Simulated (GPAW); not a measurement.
## How the form of the self-energy moves the gap of ZrSe3 (P2_1/m)

Aim: compare treatments of exchange, screening and correlation for the gap of ZrSe3 (P2_1/m).

Calculated with GPAW 26.7.0; LDA and many-body steps on it, plane waves.

## 1. The structure

The structure is monoclinic, space group P2_1/m (No. 11). Conventional cell: a = 5.411 Å, b = 3.749 Å, c = 9.444 Å, α = 90.00°, β = 97.48°, γ = 90.00°. Nearest to Zr lie 8 Se at 2.72 to 2.87 Å. Nearest to Se lie 4 Zr at 2.72 to 2.87 Å. Nearest to Se lie 1 Se at 2.34 Å and 2 Zr at 2.73 Å. Se has 1 Se at 2.34 Å and 2 Zr at 2.74 Å nearest. Farther neighbours and most contacts between anions are not listed.

The cell and positions come from the Crystallography Open Database and are kept as given unless a step says otherwise.

## 2. Ground state

This step: GPAW 26.7.0; DFT, LDA, plane waves, PAW.

The ground-state density comes first.

run.py reads:

```python
import json
import numpy as np
from gpaw.mpi import world
from ase import Atoms
from gpaw import GPAW, PW, FermiDirac

atoms = Atoms(['Zr', 'Zr', 'Se', 'Se', 'Se', 'Se', 'Se', 'Se'],
    cell=[[5.4109000000, 0.0000000000, 0.0000000000],
      [0.0000000000, 3.7488000000, 0.0000000000],
      [-1.2294209091, 0.0000000000, 9.3636349901]],
    scaled_positions=[[0.2850000000, 0.2500000000, 0.6560000000],
      [0.7150000000, 0.7500000000, 0.3440000000],
      [0.7620000000, 0.2500000000, 0.5540000000],
      [0.2380000000, 0.7500000000, 0.4460000000],
      [0.4560000000, 0.2500000000, 0.1740000000],
      [0.5440000000, 0.7500000000, 0.8260000000],
      [0.8880000000, 0.2500000000, 0.1690000000],
      [0.1120000000, 0.7500000000, 0.8310000000]],
    pbc=(True, True, True))
calc = GPAW(mode=PW(450),
    xc='LDA',
    kpts={'size': (4, 6, 4), 'gamma': True},
    occupations=FermiDirac(0.001),
    nbands=-10,
    convergence={'density': 1e-6, 'bands': -3},
    maxiter=100,
    txt='gs.txt')
atoms.calc = calc
res = {'energy': atoms.get_potential_energy(), 'forces': atoms.get_forces(), 'stress': atoms.get_stress()}
kpts = calc.get_ibz_k_points()
res['kpts'] = kpts
res['eigenvalues'] = [calc.get_eigenvalues(kpt=k) for k in range(len(kpts))]
res['n_electrons'] = calc.get_number_of_electrons()
calc.write('gs.gpw')

if world.rank == 0:
    with open('result.json', 'w') as f:
        json.dump(res, f, default=lambda x: x.tolist())
```

Started as:

```
$ mpirun -n 8 gpaw python run.py
```

Numbers of over 12 decimals in the logs are rounded to 6 here.

The log of the run:

```text
__  _  _
 | _ |_)|_||  |
 |__||  | ||/\| - 26.7.0

Input parameters:
  mode=PW(ecut=450.000000),
  convergence={'density': 1e-06, 'bands': -3},
  kpts=MonkhorstPack(size=(4, 6, 4), gamma=True),
  maxiter=100,
  nbands=-10,
  occupations=Occupations(name='fermi-dirac', width=0.001, fixmagmom=False),
  xc=XC(name='LDA')
  [... matrices ...]
Diagonalizing LCAO Hamiltonian
Converting LCAO to pw mode

         Se   Se

[...]
| -0.01082 |  0.00000 | -0.12819 |  # Zr   1
|  0.02681 | -0.00000 |  0.05911 |  # Se   2
[...]
|  0.13209 | -0.00000 |  0.18561 |  # Se   6
| -0.13209 |  0.00000 | -0.18561 |  # Se   7

Force computation time: 0.405  # s

Stress tensor  # eV/Ang^3
|        x |        y |        z |
[...]
| 0.000000 | 0.021201 | 0.000000 |
| 0.000150 | 0.000000 | 0.017141 |

Stress computation time: 1.855  # s

# Writing to gs.gpw (mode='')
  [... matrices ...]
[key lines of the parts left out:]
Converged in 41 steps
Free energy:     -49.992429
dipole moment: (0.000095, 0.000085, 0.000213)  # |e|*Ang
Fermi level: 6.235
```

Run time: 83 s. Hardware: 8 MPI ranks of Arm Neoverse V1, shared host; peak memory 1.7 GiB; 10 min of CPU time.

Numbers from this step:

```
total energy               : -49.99 eV
gap                        : 0.2904 eV
k of the valence top       : 0, 0, 0
k of the conduction bottom : 0.5, 0.1667, 0
least direct gap           : 0.5805 eV
pressure                   : -2.944 GPa
```

The gap is indirect, with the least direct gap 0.29 eV higher.

## 3. Empty states on the mesh, 4×4×2 mesh, 318 bands

The sums over transitions need many empty states on a uniform mesh; this step solves for them.

run.py reads:

```python
import json
import numpy as np
from gpaw.mpi import world
from gpaw import GPAW

calc = GPAW('gs.gpw').fixed_density(kpts={'size': (4, 4, 2), 'gamma': True},
    parallel={'domain': 1, 'band': 1},
    txt='nscf.txt')
calc.diagonalize_full_hamiltonian(nbands=318)
calc.write('full.gpw', mode='all')
res = {}
kpts = calc.get_ibz_k_points()
res['kpts'] = kpts
res['eigenvalues'] = [calc.get_eigenvalues(kpt=k) for k in range(len(kpts))]
res['n_electrons'] = calc.get_number_of_electrons()

if world.rank == 0:
    with open('result.json', 'w') as f:
        json.dump(res, f, default=lambda x: x.tolist())
```

Started as:

```
$ mpirun -n 8 gpaw python run.py
```

The log of the run:

```text
Diagonalizing LCAO Hamiltonian
Converting LCAO to pw mode
convergence criteria:
- Maximum integral of absolute [eigenst]ate change: 4e-08 eV^2 / valence electron
maximum number of iterations: 100

SCF iterations
|iter     |     time |      energy | eigst |  dens |
|iter:   1|  |             | +0.62 |       |
|iter:   2|  |             | -0.37 |       |
|iter:   3|  |             | -1.10 |       |
[...]
|iter:  38|  |             | -7.29 |       |
|iter:  39|  |             | -7.33 |       |
|iter:  40|  |             | -7.40c|       |
SCF steps: 40
  __  _  _
 | _ |_)|_||  |
 |__||  | ||/\| - 26.7.0

Input parameters:
  mode=PW(ecut=450.000000),
  convergence={'density': 1e-06, 'bands': -3},
  gpts=array([27, 20, 48]),
  kpts=MonkhorstPack(size=(4, 4, 2), gamma=True),
  maxiter=100,
  nbands=40,
  occupations=Occupations(name='fermi-dirac', width=0.001, fixmagmom=False),
  parallel={'domain': 1, 'band': 1},
  xc=XC(name='LDA')
Matrix size: 4142x4142
# Writing to full.gpw (mode='all')
  [... matrices ...]

timing:  # [seconds]
  Total: 227.381  # ━━━━━━━━━━━━━━━━━━━━━━━━━━━━━━━━━━━━━━━━━━━━━━━━━━━━━━━━━
```

It took 4.4 min on 8 MPI ranks; peak memory 13 GiB.

This step gave:

```
gap                                                           : 0.3077 eV
k of the valence top                                          : 0, 0, 0
k of the conduction bottom                                    : 0.5, 0, 0
least direct gap                                              : 0.5848 eV
k points computed                                             : 20
lowest point of the top converged band, above the valence top : 66.2552 eV
```

On this mesh the gap is 0.308 eV.

## 4. G0W0, Godby-Needs plasmon pole

G0W0 replaces the xc potential by the self-energy, built once from these orbitals. Only a window of levels is corrected, while the sums run over the empty bands that the input names.

This step: G0W0 with a vertex from the rALDA kernel on LDA, plane waves, PAW.

run.py reads:

```python
import json
import numpy as np
from gpaw.mpi import world
from gpaw.response.g0w0 import G0W0

gw = G0W0('full.gpw',
    filename='gw',
    kpts=[0, 1, 14],
    bands=(28, 32),
    ecut=80,
    nbands=308,
    integrate_gamma='WS',
    ppa=True,
    xc='rALDA',
    fxc_mode=None,
    fxc_modes=['GWP', 'GWS', 'GWG'],
    do_GW_too=True)
gw.calculate()
res = {mode: {k: v for k, v in r.items() if k != 'sigma_eskwn'}
       for mode, r in gw.all_results.items()}

if world.rank == 0:
    with open('result.json', 'w') as f:
        json.dump(res, f, default=lambda x: x.tolist())
```

Started as:

```
$ mpirun -n 8 gpaw python run.py
```

The log of the run:

```text
Using integrator: PointIntegrator
FrequencyGridDescriptor(from 0.000+0.000j to 0.000+27.211j eV, 2 points)
Nonperiodic BCs:  [False False False]
Using integrator: PointIntegrator
FrequencyGridDescriptor(from 0.000+0.000j to 0.000+27.211j eV, 2 points)
Nonperiodic BCs:  [False False False]
  ___  _ _ _
 |   || | | |
 | | || | | |
 |__ ||_____|
 |___|

BZ k-points: Symmetries present (total): 2

  [... matrices ...]
32 k-points: 4 x 4 x 2 Monkhorst-Pack grid + [1/8,1/8,1/4]
20 k-points in the irreducible part of the Brillouin zone
       k-points in crystal coordinates                weights
   0:     0.00000000    0.00000000    0.00000000          1/32
   1:     0.00000000    0.00000000    0.50000000          1/32
   2:     0.00000000    0.25000000    0.00000000          2/32
   3:     0.00000000    0.25000000    0.50000000          2/32
   4:     0.00000000    0.50000000    0.00000000          1/32
   5:     0.00000000    0.50000000    0.50000000          1/32
   6:     0.25000000   -0.25000000    0.00000000          2/32
   7:     0.25000000   -0.25000000    0.50000000          2/32
   8:     0.25000000    0.00000000    0.00000000          2/32
   9:     0.25000000    0.00000000    0.50000000          2/32
          ...
  19:     0.50000000    0.50000000    0.50000000          1/32

Distributing spins, k-points and bands (1 x 3 x 4) over 8 processes
Number of blocks: 1

Quasi particle states:
k-points (IBZ indices): [0, 1, 14]
Band range: (28, 32)
  [... matrices ...]
Computational parameters:
Plane wave cut-off: 80 eV
Number of bands: 308
Coulomb cutoff: None
Broadening: 0.1 eV

fxc modes: GW, GWG, GWP, GWS
Kernel: rALDA
Using Godby-Needs plasmon-pole approximation:
  Fitting energy: i*E0, E0 = 1.000 Hartree
Summing all q:

Calculating screened Coulomb potential
No Coulomb truncation
FrequencyGridDescriptor(from 0.000+0.000j to 0.000+27.211j eV, 2 points)
Removing empty qpoint cache files...

Calculating chi0 body with:
    Ground state adapter containing:
    Number of spins: 1
    Number of kpoints: 32
    Number of irreducible kpoints: 20
    Number of completely occupied states: 30
    Number of partially occupied states: 30
    Occupied states memory: 11.865234375 M / cpu

    Linear response parametrization:
    q_c: [0.0, 0.0, 0.0]
    Number of frequency points: 2
    Planewave cutoff: 80.0
    Number of bands: 308
    Number of planewaves: 301
    Broadening (eta): 1e-06
    comm.size: 8
    kncomm.size: 8
    blockcomm.size: 1

    Memory estimate of potentially large arrays:
        chi0_wGG: 2.764923 M / cpu
Integrating chi0 body.

Symmetries of q_c:
    Direct symmetries (Uq -> q): 2
    Indirect symmetries (TUq -> q): 0
In total 2 allowed symmetries.

  [... matrices ...]
20 groups of equivalent kpoints. 37.5% reduction.

Integral kind: response function
Integrating chi0 head and wings.

Symmetries of q_c:
    Direct symmetries (Uq -> q): 2
    Indirect symmetries (TUq -> q): 0
In total 2 allowed symmetries.

  [... matrices ...]
20 groups of equivalent kpoints. 37.5% reduction.

Integral kind: response function wings
Calculating rALDA kernel at 80.0 eV cutoff
q point 0 complete
q point 1 complete
q point 2 complete
q point 3 complete
q point 4 complete
q point 5 complete
[...]
q point 12 complete
q point 13 complete
q point 14 complete
[... the further q-points ...]

Results:
f:      Occupation numbers
eps:     KS-eigenvalues [eV]
vxc:     KS vxc [eV]
exx:     Exact exchange [eV]
sigma:   Self-energies [eV]
dsigma:  Self-energy derivatives
Z:       Renormalization factors
qp:      QP-energies [eV]

k-point 0 (0): (0.000, 0.000, 0.000)                GWP
band       f     eps     vxc     exx   sigma  dsigma       Z      qp
                                                                  GWP
  28   1.000   5.994 -16.161 -17.293   1.256  -0.280   0.781   6.090
  29   1.000   6.112 -16.287 -18.014   1.755  -0.281   0.781   6.134
  30   0.000   6.759 -14.714  -9.880  -3.982  -0.279   0.782   7.426
  31   0.000   7.127 -15.443  -9.911  -4.464  -0.286   0.778   7.957
                                                                  GWS
  28   1.000   5.994 -16.161 -17.293   1.549  -0.247   0.802   6.328
  29   1.000   6.112 -16.287 -18.014   2.001  -0.248   0.801   6.332
[...]
GWG
[...]
GW
[...]
k-point 1 (1): (0.000, 0.000, 0.500)                GWP
band       f     eps     vxc     exx   sigma  dsigma       Z      qp
                                                                  GWP
[...]
GWS
[...]
GWG
[...]
GW
[...]
k-point 2 (14): (0.500, 0.000, 0.000)                GWP
band       f     eps     vxc     exx   sigma  dsigma       Z      qp
                                                                  GWP
[...]
GWS
[...]
GWG
[...]
GW
[...]
29   1.000   5.818 -16.058 -17.779   1.724  -0.268   0.788   5.821
  30   0.000   6.419 -15.009 -11.759  -2.433  -0.264   0.791   7.066
  31   0.000   6.759 -15.332 -11.698  -2.700  -0.265   0.790   7.497
```

Run time: 39 min. Hardware: 8 MPI ranks; peak memory 23 GiB; 4.7 h of CPU time.

This step gave:

```
gap with the vertex in the polarisability    : 0.8726 eV
gap with the vertex in the self-energy       : 0.9806 eV
gap with the vertex in both                  : 0.9401 eV
G0W0 gap on the points computed              : 0.9153 eV
least direct G0W0 gap on the computed points : 1.245 eV
Z at the valence top                         : 0.7889
Z at the conduction bottom                   : 0.7911
starting gap on the mesh                     : 0.3077 eV
k of the valence top                         : 0, 0, 0
k of the conduction bottom                   : 0.5, 0, 0
```

The gap on the mesh goes from 0.31 eV to 0.92 eV, a correction of +0.61 eV.

## 5. G0W0 with rALDA vertex

Changes to run.py since step 4:

```diff
@@ -9,4 +9,4 @@
     bands=(28, 32),
-    ecut=80,
-    nbands=308,
+    ecut=48,
+    nbands=143,
     integrate_gamma='WS',
@@ -14,5 +14,3 @@
     xc='rALDA',
-    fxc_mode=None,
-    fxc_modes=['GWP', 'GWS', 'GWG'],
-    do_GW_too=True)
+    fxc_mode='GWG')
 gw.calculate()
```

Started as:

```
$ mpirun -n 8 gpaw python run.py
```

The log of the run:

```text
Using integrator: PointIntegrator
FrequencyGridDescriptor(from 0.000+0.000j to 0.000+27.211j eV, 2 points)
Nonperiodic BCs:  [False False False]
Using integrator: PointIntegrator
FrequencyGridDescriptor(from 0.000+0.000j to 0.000+27.211j eV, 2 points)
Nonperiodic BCs:  [False False False]
  ___  _ _ _
 |   || | | |
 | | || | | |
 |__ ||_____|
 |___|

BZ k-points: Symmetries present (total): 2

  [... matrices ...]
32 k-points: 4 x 4 x 2 Monkhorst-Pack grid + [1/8,1/8,1/4]
20 k-points in the irreducible part of the Brillouin zone
       k-points in crystal coordinates                weights
   0:     0.00000000    0.00000000    0.00000000          1/32
   1:     0.00000000    0.00000000    0.50000000          1/32
   2:     0.00000000    0.25000000    0.00000000          2/32
[...]
9:     0.25000000    0.00000000    0.50000000          2/32
          ...
  19:     0.50000000    0.50000000    0.50000000          1/32

Distributing spins, k-points and bands (1 x 3 x 4) over 8 processes
Number of blocks: 1

Quasi particle states:
k-points (IBZ indices): [0, 1, 14]
Band range: (28, 32)
  [... matrices ...]
Computational parameters:
Plane wave cut-off: 48 eV
Number of bands: 143
Coulomb cutoff: None
Broadening: 0.1 eV

fxc modes: GWG
Kernel: rALDA
Using Godby-Needs plasmon-pole approximation:
  Fitting energy: i*E0, E0 = 1.000 Hartree
Summing all q:

Calculating screened Coulomb potential
No Coulomb truncation
FrequencyGridDescriptor(from 0.000+0.000j to 0.000+27.211j eV, 2 points)
Removing empty qpoint cache files...

Calculating chi0 body with:
    Ground state adapter containing:
    Number of spins: 1
    Number of kpoints: 32
    Number of irreducible kpoints: 20
    Number of completely occupied states: 30
[...]
Number of bands: 143
    Number of planewaves: 135
    Broadening (eta): 1e-06
    comm.size: 8
    kncomm.size: 8
    blockcomm.size: 1

    Memory estimate of potentially large arrays:
        chi0_wGG: 0.556183 M / cpu
Integrating chi0 body.

Symmetries of q_c:
    Direct symmetries (Uq -> q): 2
    Indirect symmetries (TUq -> q): 0
In total 2 allowed symmetries.

  [... matrices ...]
20 groups of equivalent kpoints. 37.5% reduction.

Integral kind: response function
Integrating chi0 head and wings.

Symmetries of q_c:
    Direct symmetries (Uq -> q): 2
    Indirect symmetries (TUq -> q): 0
In total 2 allowed symmetries.

  [... matrices ...]
20 groups of equivalent kpoints. 37.5% reduction.

Integral kind: response function wings
Calculating rALDA kernel at 48.0 eV cutoff
q point 0 complete
q point 1 complete
q point 2 complete
[...]
q point 14 complete
q point 15 complete
[... the further q-points ...]

Results:
f:      Occupation numbers
eps:     KS-eigenvalues [eV]
vxc:     KS vxc [eV]
exx:     Exact exchange [eV]
sigma:   Self-energies [eV]
dsigma:  Self-energy derivatives
Z:       Renormalization factors
qp:      QP-energies [eV]

k-point 0 (0): (0.000, 0.000, 0.000)                GWG
band       f     eps     vxc     exx   sigma  dsigma       Z      qp
                                                                  GWG
  28   1.000   5.994 -16.161 -17.293   1.801  -0.249   0.800   6.529
  29   1.000   6.112 -16.287 -18.014   2.280  -0.250   0.800   6.555
  30   0.000   6.759 -14.714  -9.880  -3.373  -0.250   0.800   7.928
[...]
k-point 1 (1): (0.000, 0.000, 0.500)                GWG
band       f     eps     vxc     exx   sigma  dsigma       Z      qp
                                                                  GWG
[...]
k-point 2 (14): (0.500, 0.000, 0.000)                GWG
band       f     eps     vxc     exx   sigma  dsigma       Z      qp
                                                                  GWG
[...]
30   0.000   6.419 -15.009 -11.759  -1.985  -0.246   0.803   7.435
  31   0.000   6.759 -15.332 -11.698  -2.255  -0.247   0.802   7.865
```

Wall time 9.2 min (8 MPI ranks); peak memory 12 GiB; 64 min of CPU time.

This step gave:

- quasiparticle gap on the points computed: 0.8804 eV
- least direct quasiparticle gap on the computed points: 1.207 eV
- Z at the valence top: 0.8003
- Z at the conduction bottom: 0.8027
- starting gap on the mesh: 0.3077 eV
- k of the valence top: 0, 0, 0
- k of the conduction bottom: 0.5, 0, 0

Against G0W0 in GPAW (4×4×2 mesh, 308 bands, screening to 80 eV, Godby-Needs plasmon pole), the gap moves by −0.035 eV.

## 6. The runs together

Times are wall times on 8 MPI ranks of Arm Neoverse V1, shared host, good to a factor of about two.

| run | mesh | bands | screening cutoff (eV) | DFT gap (eV) | gap on the mesh (eV) | direct (eV) | time |
| --- | --- | --- | --- | --- | --- | --- | --- |
| G0W0, Godby-Needs plasmon pole | 4×4×2 | 308 | 80 | 0.308 | 0.915 | 1.245 | 39 min |
| G0W0 with rALDA vertex | 4×4×2 | 143 | 48 | 0.308 | 0.880 | 1.207 | 9.2 min |

## 7. Outcome

| Item | Value |
| --- | --- |
| G0W0, Godby-Needs plasmon pole | 0.915 eV |
| G0W0 with rALDA vertex | 0.880 eV |
| known limits | not at the basis limit; no spin-orbit coupling; coarse k mesh |

G0W0 with rALDA vertex: −0.035 eV against G0W0, Godby-Needs plasmon pole, at other bands or cutoff, so not like for like. With the rALDA kernel as a vertex the gap is 0.87 eV (in the polarisability), 0.98 eV (in the self-energy) and 0.94 eV (in both), against 0.92 eV without. Bands and cutoff are finite, so the gap is not at the basis limit. The miss can reach some tenths of an eV and take either sign; the mesh is an error of its own. These stock PAW sets were not made for GW; the filled d or f shell of Se lies in the frozen core, which bears on start and correction. In the G0W0 runs levels were corrected at 3 k points alone, so a gap called «on the mesh» is the least over those, and an edge elsewhere would be missed. The 4×4×2 mesh is coarse for this cell, which bears on the long-range parts of exchange and screening. The many-body steps are scalar-relativistic: spin-orbit coupling is not in them.

[Paths, hosts, dates, memory and timing lines, banners, echoed tables and standing remarks are left out of the program output.]

[Logs are printed without paths, hosts, clocks, repeated set-up lines and the standing remarks that a program may print on its own settings, such as how far it seeks lower states.]

[Runs of the session that timed out or met a known fault of the program may be left out.]

[Hosts, paths, dates, database ids (printed as entryN), source tags and the programs' standing remarks are cut or masked in the printed files.]
